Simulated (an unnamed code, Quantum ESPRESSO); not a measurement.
# K2Se (Fm-3m): modes at Γ and the response to a field, part 3 of 3

Which modes does K2Se (Fm-3m) have at the zone centre?

Quantum ESPRESSO 7.5; DFT LDA, scalar-relativistic, plane waves, PseudoDojo norm-conserving pseudopotentials.

So far, mean static dielectric tensor (ions relaxed, fixed cell): step 6 (zone-centre analysis) 5.80.

### 9. The same in the unnamed code

A second program on the same cell, potentials, cutoff and meshes tests the implementation of the phonon response, not its convergence. Its field response is summed in its own way. Its k mesh is centred on Γ.

This step: DFT LDA, scalar-relativistic, plane waves, PseudoDojo norm-conserving pseudopotentials (unnamed code).

input.yaml reads:

```yaml
crystal:
  lattice:
    - [-3.725547025, 0.0, 3.725547025]
    - [0.0, 3.725547025, 3.725547025]
    - [-3.725547025, 3.725547025, 0.0]
  atoms:
    - { symbol: K, position: [0.75, 0.75, 0.75] }
    - { symbol: K, position: [0.25, 0.25, 0.25] }
    - { symbol: Se, position: [0.0, 0.0, 0.0] }
kpoints:
  mp_grid: { grid: [6, 6, 6] }
hamiltonian:
  xc: lda
  pseudopotentials: { kind: nc, accuracy: standard }
scf:
  occupations: { method: fixed }
output:
  eigenvalues: true
basis:
  ecutwfc: 1061.244
phonons:
  method: dfpt
  dielectric: true
  rigid_motions: translations
```

Started as:

```console
dft run input.yaml --threads 4 --pin off --max-ram 8192MiB --backend cpu --events-out ev --progress --plain --runs-dir out
```

What it wrote:

```text
Warning: basis.ecutwfc = 1061.244 eV is below the records' recommended 1170.089609 eV, and the density's cutoff is lower with it unless basis.ecutrho_ratio is high enough to keep the records' density cutoff: compare with a run at a higher cutoff
Engine: dft, aarch64-unknown-linux-gnu
Pseudopotentials: kind: nc
Pseudopotential: K, nc, valence charge 9, recommended cutoff 979.609905 eV (normal), K.nc.paw (PseudoDojo's, or run here from an input of PseudoDojo's; its table is named by hamiltonian.pseudopotentials.accuracy)
Pseudopotential: Se, nc, valence charge 16, recommended cutoff 1170.089609 eV (normal), Se.nc.paw (PseudoDojo's, or run here from an input of PseudoDojo's; its table is named by hamiltonian.pseudopotentials.accuracy)
Functional definition: SPW92
  exchange = slater_x
  correlation = pw_c
Crystal: 3 atoms, lattice volume = 103.419 Å³
Basis set: ecut = 1061.244 eV, 7991 PW (Γ), exchange–correlation on 120×120×120 points (8 copies of the dense FFT grid, shifted against one another)
Bands: 21, of which v1, the nominal top of the filled ones, is band 17 counted from 1 (16 counted from 0)
Symmetry: 48 space group operations
k-points: 46 of 216 (irreducible under 4 space group operations, time reversal used)
Non-local potential: K, projectors of the file, l = 0: 2, l = 1: 2, l = 2: 2
Non-local potential: Se, projectors of the file, l = 0: 2, l = 1: 2, l = 2: 2
Initial density: superposition of atomic densities (chi_scale 0.1, normalization cell, long waves kept (reshape's long-wave potential 0.00 eV rms))
Initial wavefunctions: pseudopotential atomic-orbital guess
Functional: x = slater, c = lda
SCF iter   1: F=—  HF=-4931.555741 eV  |F-HF|=—  |Δ(HF+E_count)|=         —  Δρ=6.06e-2  dr2=5.96e0  ethr=3.10e-3  ⟨swp⟩=7.4  Hψ=4623  notcnv=0  defer=80
preconditioner: auto → none  [insulator: Δε(μ)=1.117 eV  Ē_g=14.040 eV  n_scr=14 (ndim 8)  ℏωp=16.3 eV  f_vac=0.010  ε∞_Penn≈2.4]
SCF iter   2: F=—  HF=-4929.582571 eV  |F-HF|=—  |Δ(HF+E_count)|=    1.97e0  Δρ=1.98e-2  dr2=9.46e-1  ethr=3.10e-3  ⟨swp⟩=4.8  Hψ=2888  notcnv=0  defer=82
SCF iter   3: F=—  HF=-4929.304890 eV  |F-HF|=—  |Δ(HF+E_count)|=   2.78e-1  Δρ=8.32e-3  dr2=7.15e-2  ethr=2.78e-3  ⟨swp⟩=3.2  Hψ=1345  notcnv=0  defer=82
SCF iter   4: F=—  HF=-4929.286585 eV  |F-HF|=—  |Δ(HF+E_count)|=   1.83e-2  Δρ=1.31e-3  dr2=1.31e-3  ethr=2.10e-4  ⟨swp⟩=3.0  Hψ=1837  notcnv=0  defer=87
SCF iter   5: F=—  HF=-4929.286367 eV  |F-HF|=—  |Δ(HF+E_count)|=   2.17e-4  Δρ=2.75e-4  dr2=3.67e-5  ethr=3.86e-6  ⟨swp⟩=3.8  Hψ=1878  notcnv=0  defer=89
SCF iter   6: F=—  HF=-4929.286370 eV  |F-HF|=—  |Δ(HF+E_count)|=   2.13e-6  Δρ=2.41e-5  dr2=8.52e-7  ethr=1.08e-7  ⟨swp⟩=3.0  Hψ=1574  notcnv=0  defer=87
SCF iter   7: F=—  HF=-4929.286594 eV  |F-HF|=—  |Δ(HF+E_count)|=   2.24e-4  Δρ=3.89e-6  dr2=7.01e-9  ethr=2.51e-9  ⟨swp⟩=3.5  Hψ=1823  notcnv=0  defer=78
SCF iter   8: F=—  HF=-4929.286594 eV  |F-HF|=—  |Δ(HF+E_count)|=   4.11e-9  Δρ=4.25e-7  dr2=1.84e-10  ethr=2.06e-11  ⟨swp⟩=2.2  Hψ=1813  notcnv=0  defer=78
SCF iter   9: F=-4929.286594 eV  HF=-4929.286594 eV  |F-HF|=9.09e-13  |Δ(HF+E_count)|=  1.00e-11  Δρ=4.95e-8  dr2=1.97e-12  ethr=1.00e-12  ⟨swp⟩=17.8  Hψ=9191  notcnv=0
SCF 1 converged in 9 iterations: F = -4929.286594 eV  dr2 = 1.97e-12
NSCF: frozen V_eff on 3 k-points
DFPT response loops at Γ: preconditioner auto → none (the input reference at scf.mixing.eps_inf says where Resta's filter doesn't serve); β = 0.50; Broyden in place of MSR1
── the response to a field inside a basis, on 6×6×6 k-points: an SCF that follows is theirs, and a resumed run solves both again ──
Bands: 18, of which v1, the nominal top of the filled ones, is band 17 counted from 1 (16 counted from 0)
k-points: 28 of 216 (irreducible under 12 space group operations)
Initial density: handed on by an earlier stage of this run
Initial wavefunctions: pseudopotential atomic-orbital guess (no wavefunctions were taken with the density)
Eigensolver: Dense (28 Hₖ)
SCF iter   1: F=—  HF=-4929.280655 eV  |F-HF|=—  |Δ(HF+E_count)|=         —  Δρ=1.55e-4  dr2=4.09e-6  ethr=1.00e-1
preconditioner: auto → none  [insulator: Δε(μ)=2.258 eV  Ē_g=12.260 eV  n_scr=14 (ndim 8)  ℏωp=16.3 eV  f_vac=0.168  ε∞_Penn≈2.8]
SCF iter   2: F=—  HF=-4929.280653 eV  |F-HF|=—  |Δ(HF+E_count)|=   1.81e-6  Δρ=6.23e-5  dr2=5.25e-7  ethr=1.20e-8
SCF iter   3: F=-4929.280653 eV  HF=-4929.280653 eV  |F-HF|=5.61e-8  |Δ(HF+E_count)|=   1.50e-7  Δρ=1.13e-5  dr2=7.71e-8  ethr=1.54e-9
SCF 1 converged in 3 iterations: F = -4929.280653 eV  dr2 = 7.71e-8
DFPT response loops at Γ: mixed as the last ones told, above
SCF converged after 9 iterations
Free energy (F): -4929.286594 eV
Harris-Foulkes:  -4929.286594 eV  (|F-HF|=9.09e-13)
Internal energy: -4929.286594 eV  (E = F + TS)
E sigma→0 (E₀):  -4929.286594 eV
Fermi energy:    3.321407 eV
--- Per-component energies (eV) ---
  E_band       = -625.293430
  E_kinetic    = 2690.822489
  E_local      = -4640.370631  (includes V_loc(G=0)·N_el)
  E_nonlocal   = -1150.448472
  E_hartree    = 1628.760593
  E_xc         = -989.285424
  E_vxc        = -782.817953  (∫ρ·V_xc dr)
  E_ewald      = -2468.765148
  E_smearing   = -0.000000  (= −TS)
  E_closure    = 0.000000  (closes the sum)
  Σ components = -4929.286594   (vs F -4929.286594, Δ=0.00e0)
--- Band table (eV; the first three rows and the last of 46) ---
  k-point 0: bands = [... 13 lower, -6.8559, 3.0932, 3.0932, 3.0932, 5.3968, 8.4761, 8.4761, 10.7633]
  k-point 1: bands = [... 13 lower, -6.7852, 2.8637, 3.1312, 3.1312, 6.0192, 8.5116, 8.5116, 10.0898]
  k-point 2: bands = [... 13 lower, -6.6567, 2.6216, 3.2077, 3.2077, 7.0997, 8.6631, 8.6631, 8.9878]
  k-point 45: bands = [... 13 lower, -6.5449, 2.4113, 3.3214, 3.3214, 6.5014, 8.2095, 9.6017, 10.1036]
--- Phonons (Γ-DFPT): 2 representative perturbations + reference, on 46 of 216 k-points (Σ response iterations 7) ---
  k mesh reduced under 4 symmetry operations, with k and −k counted as one. Each operation leaves every solved perturbation unchanged. A smaller set is not considered because the run solves the response to a homogeneous field
  ASR residual: 1.167e-4 → 0.000e0 eV/Å²; symmetrization residual: 1.458e-5 eV/Å²
  ASR residual per site (eV/Å²): 3.93e-5 3.93e-5 1.17e-4
  Γ frequencies (cm⁻¹): 0.00 0.00 0.00 127.39 127.39 127.39 133.47 133.47 133.47
  ε∞ (high-frequency dielectric tensor):
        3.427773     0.000000    -0.000000
        0.000000     3.427773     0.000000
       -0.000000     0.000000     3.427773
  ε⁰ (static dielectric tensor: ions relaxed, cell fixed):
        5.783549    -0.000000     0.000000
       -0.000000     5.783549     0.000000
        0.000000     0.000000     5.783549
  ε⁰ − ε∞ (ionic part):
        2.355776    -0.000000     0.000000
       -0.000000     2.355776     0.000000
        0.000000     0.000000     2.355776
  softest optical mode at Γ: 127.39 cm⁻¹; the repairs (sum rule, projections) moved no ω² at Γ by more than (1.15 cm⁻¹)²
  Born effective charges Z* (e; rows j = field, columns β = displacement):
    site 0:
         0.93082    0.00000    0.00000
         0.00000    0.93082   -0.00000
         0.00000   -0.00000    0.93082
    site 1:
         0.93082   -0.00000    0.00000
         0.00000    0.93082   -0.00000
         0.00000   -0.00000    0.93082
    site 2:
        -1.86164   -0.00000   -0.00000
        -0.00000   -1.86164    0.00000
        -0.00000    0.00000   -1.86164
  Z* charge neutrality: 1.154e-3 e pre-enforcement
  solved inside a basis spanned on kpoints, on 6×6×6 k-points, its susceptibility summed on 10×10×10: ε∞ is read to err by 7.8e-3, Z* by 1.8e-2 e (field_mesh: kpoints solves on kpoints); Z* is corrected for what the basis lacks
  optical modes at Γ without the LO–TO term, one row a degenerate level:
      ω (cm⁻¹)  modes    IR ((D/Å)²/amu)
        127.39      3             0.0000
        133.47      3             6.1050
  optical modes at Γ + LO–TO along q̂ = [1.0000, 0.0000, 0.0000]:
      ω (cm⁻¹)  modes    IR ((D/Å)²/amu)
        127.39      3             0.0000
        133.47      2             4.0700
        173.37      1             2.0350
  optical modes at Γ + LO–TO along q̂ = [0.0000, 1.0000, 0.0000]:
      ω (cm⁻¹)  modes    IR ((D/Å)²/amu)
        127.39      3             0.0000
        133.47      2             4.0700
        173.37      1             2.0350
  optical modes at Γ + LO–TO along q̂ = [0.0000, 0.0000, 1.0000]:
      ω (cm⁻¹)  modes    IR ((D/Å)²/amu)
        127.39      3             0.0000
        133.47      2             4.0700
        173.37      1             2.0350
```

Elapsed: 69 s, on 4 threads of Arm Neoverse V1, shared host; peak memory 1.8 GiB; 4.5 min of CPU time.

Read from the output:

| Quantity | Value |
| --- | --- |
| sum-rule residual before enforcement | 1.17e-4 eV/Å² |
| miss of the charge sum rule | 0.001154 e |
| estimated error of the dielectric tensor | 0.007754 |
| estimated error of the Born charges | 0.01835 e |
| mean high-frequency dielectric constant | 3.428 |
| mean static dielectric constant | 5.784 |
| highest mode moved by the LO-TO term | 173.4 cm⁻¹ |

Transverse modes. Lines of the infrared spectrum (strongest = 100):

```csv
position (cm⁻¹),label,"IR intensity ((D/Å)²/amu), degenerate modes summed, relative"
127,T2g,0.0
134,T1u,100
```

### 10. Side by side: QE PseudoDojo and the unnamed code, PseudoDojo

Worked out from the results:

```yaml
root_mean_square_difference: 0.03 cm⁻¹
largest_difference: 0.04 cm⁻¹
```

Frequencies side by side, by row:

```csv
q (reciprocal lattice),mode,QE PseudoDojo (cm⁻¹),"unnamed code, PseudoDojo (cm⁻¹)"
0 0 0,1,0,0
0 0 0,2,0,0
0 0 0,3,0,0
0 0 0,4,127.4,127.4
0 0 0,5,127.4,127.4
0 0 0,6,127.4,127.4
0 0 0,7,133.5,133.5
0 0 0,8,133.5,133.5
0 0 0,9,133.5,133.5
```

The two runs side by side. Further quantities:

```csv
quantity,QE PseudoDojo,"unnamed code, PseudoDojo"
mean ε∞,3.441,3.428
"largest Born charge in size (e; the first before, the second after the charge sum rule)",1.862,1.862
```

At the zone centre the largest difference (acoustic modes at Γ apart) is 0.03 % of the highest mode.

### 11. What came out

```json
{
 "space group after relaxation": "Fm-3m",
 "volume per atom": "34.5 Å³",
 "gap on the k-mesh": "2.08 eV",
 "highest optical zone-centre mode (no LO-TO term)": "133.5 cm⁻¹",
 "lowest optical zone-centre mode": "127.4 cm⁻¹",
 "highest mode moved by the LO-TO term": "173.2 cm⁻¹",
 "mean high-frequency dielectric constant": "3.44",
 "largest Born charge in size (third of the trace)": "1.86 e",
 "mean static dielectric constant": "5.80",
 "imaginary optical modes at the zone centre (no q mesh in this session)": "none",
 "largest difference from the unnamed code, PseudoDojo": "0.04 cm⁻¹"
}
```

What this shows: At the LDA level the optical modes of K2Se (Fm-3m) at the zone centre (no LO-TO term) run from 127 to 133 cm⁻¹. Along the directions run, the highest mode that the macroscopic field moves lies at 173 cm⁻¹. Lattice motion raises the mean dielectric constant from 3.441 to 5.796. The Born charge of K is 0.93 e against a formal charge of +1, close to the ionic value. Of the 6 optical modes, 3 are Raman active alone and 3 are infrared active alone; inversion symmetry keeps the two sets apart. QE PseudoDojo and the unnamed code, PseudoDojo agree to 0.04 cm⁻¹ (0.03 % of the highest mode compared) on all solved modes but the acoustic ones at Γ, without the LO-TO term. These are harmonic frequencies at zero temperature: anharmonic shifts and linewidths and thermal expansion are left out. The relaxation ran at 78 Ry, under the 86 Ry recommended for these files; the stress of so short a basis can leave the cell about one per cent too small. The unnamed code warns that the cutoff lies 9 % under the one recommended for these files; agreement at one cutoff is not convergence.

[Host names and launcher messages were left out of these logs when they were recorded.]

[Logs are printed without paths, hosts, clocks, repeated set-up lines and the standing remarks that a program may print on its own settings, such as how far it seeks lower states.]

[Hosts, paths, dates, database ids (printed as entryN), source tags and the programs' standing remarks are cut or masked in the printed files.]
